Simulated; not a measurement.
Planning a run of the program on SiO2 (I2_12_12_1). The input:

```yaml
crystal:
  lattice:
    - [-2.0577, 2.21005, 7.7862]
    - [2.0577, -2.21005, 7.7862]
    - [2.0577, 2.21005, -7.7862]
  atoms:
    - { symbol: Si, position: [0.5607868973, 0.8107868973, 0.75] }
    - { symbol: Si, position: [0.9392131027, 0.6892131027, 0.25] }
    - { symbol: Si, position: [0.8127622467, 0.0627622467, 0.75] }
    - { symbol: Si, position: [0.6872377533, 0.4372377533, 0.25] }
    - { symbol: O, position: [0.7002343136, 0.367965519, 0.8113341253] }
    - { symbol: O, position: [0.0566313938, 0.8889001883, 0.6886658747] }
    - { symbol: O, position: [0.7997656864, 0.6110998117, 0.6677312054] }
    - { symbol: O, position: [0.4433686062, 0.132034481, 0.8322687946] }
    - { symbol: O, position: [0.25, 0.5792044113, 0.3292044113] }
    - { symbol: O, position: [0.75, 0.9207955887, 0.1707955887] }
    - { symbol: O, position: [0.5629544324, 0.75, 0.3129544324] }
    - { symbol: O, position: [0.9370455676, 0.25, 0.1870455676] }
kpoints:
  mp_grid: { grid: [8, 8, 8] }
  band_path:
    path:
      - [[0.0, 0.0, 0.0], [0.5, 0.5, -0.5], [0.26746035, 0.73253965, -0.26746035]]
      - [[-0.26746035, 0.26746035, 0.26746035], [0.0, 0.0, 0.0], [0.27014156, -0.27014156, 0.27014156]]
      - [[0.72985844, 0.27014156, -0.27014156], [0.5, 0.5, -0.5]]
      - [[0.0, 0.0, 0.0], [0.0, 0.5, 0.0], [0.25, 0.25, 0.25], [0.5, 0.0, 0.0], [0.0, 0.0, 0.0], [0.0, 0.0, 0.5], [0.25, 0.25, 0.25]]
    npoints: 10
hamiltonian:
  xc: lda
  pseudopotentials: { kind: paw, paw: { folder: soft_1 }, xc_functional: pbe }
scf:
  occupations: { method: fermi_dirac, width: 0.02 }
  n_extra_bands: 8
output:
  eigenvalues: true
  forces: true
  stress: true
  write_density: true
  write_potential: true
  elf: true
  volumetric_format: npy
```

```sh
dft run input.yaml --threads 3 --pin off --max-ram 92160MiB --backend cuda --events-out ev --progress --plain --runs-dir out --devices 1 --max-vram 13GiB
```

Estimate wall time and host memory on 1 × NVIDIA H100 80GB HBM3 (shared by 6 runs) with 3 threads of AMD EPYC 7R13 (Zen 3), shared host.

It took 15 s; on shared hardware allow 7.6 s to 30 s. Peak host memory was 1.1 GiB. The sizes that set the cost: 2739 plane waves a state, 95 irreducible k points and 9 SCF cycles.

[Paths, hosts, dates, memory and timing lines, banners, echoed tables and standing remarks are left out of the program output.]

[Logs are printed without paths, hosts, clocks, repeated set-up lines and the standing remarks that a program may print on its own settings, such as how far it seeks lower states.]

[Runs of the session that timed out or met a known fault of the program may be left out.]

[Cells called generated may have been cut or substituted from an entry of the Crystallography Open Database or the Materials Project.]

[Hosts, paths, dates, database ids (printed as entryN), source tags and the programs' standing remarks are cut or masked in the printed files.]
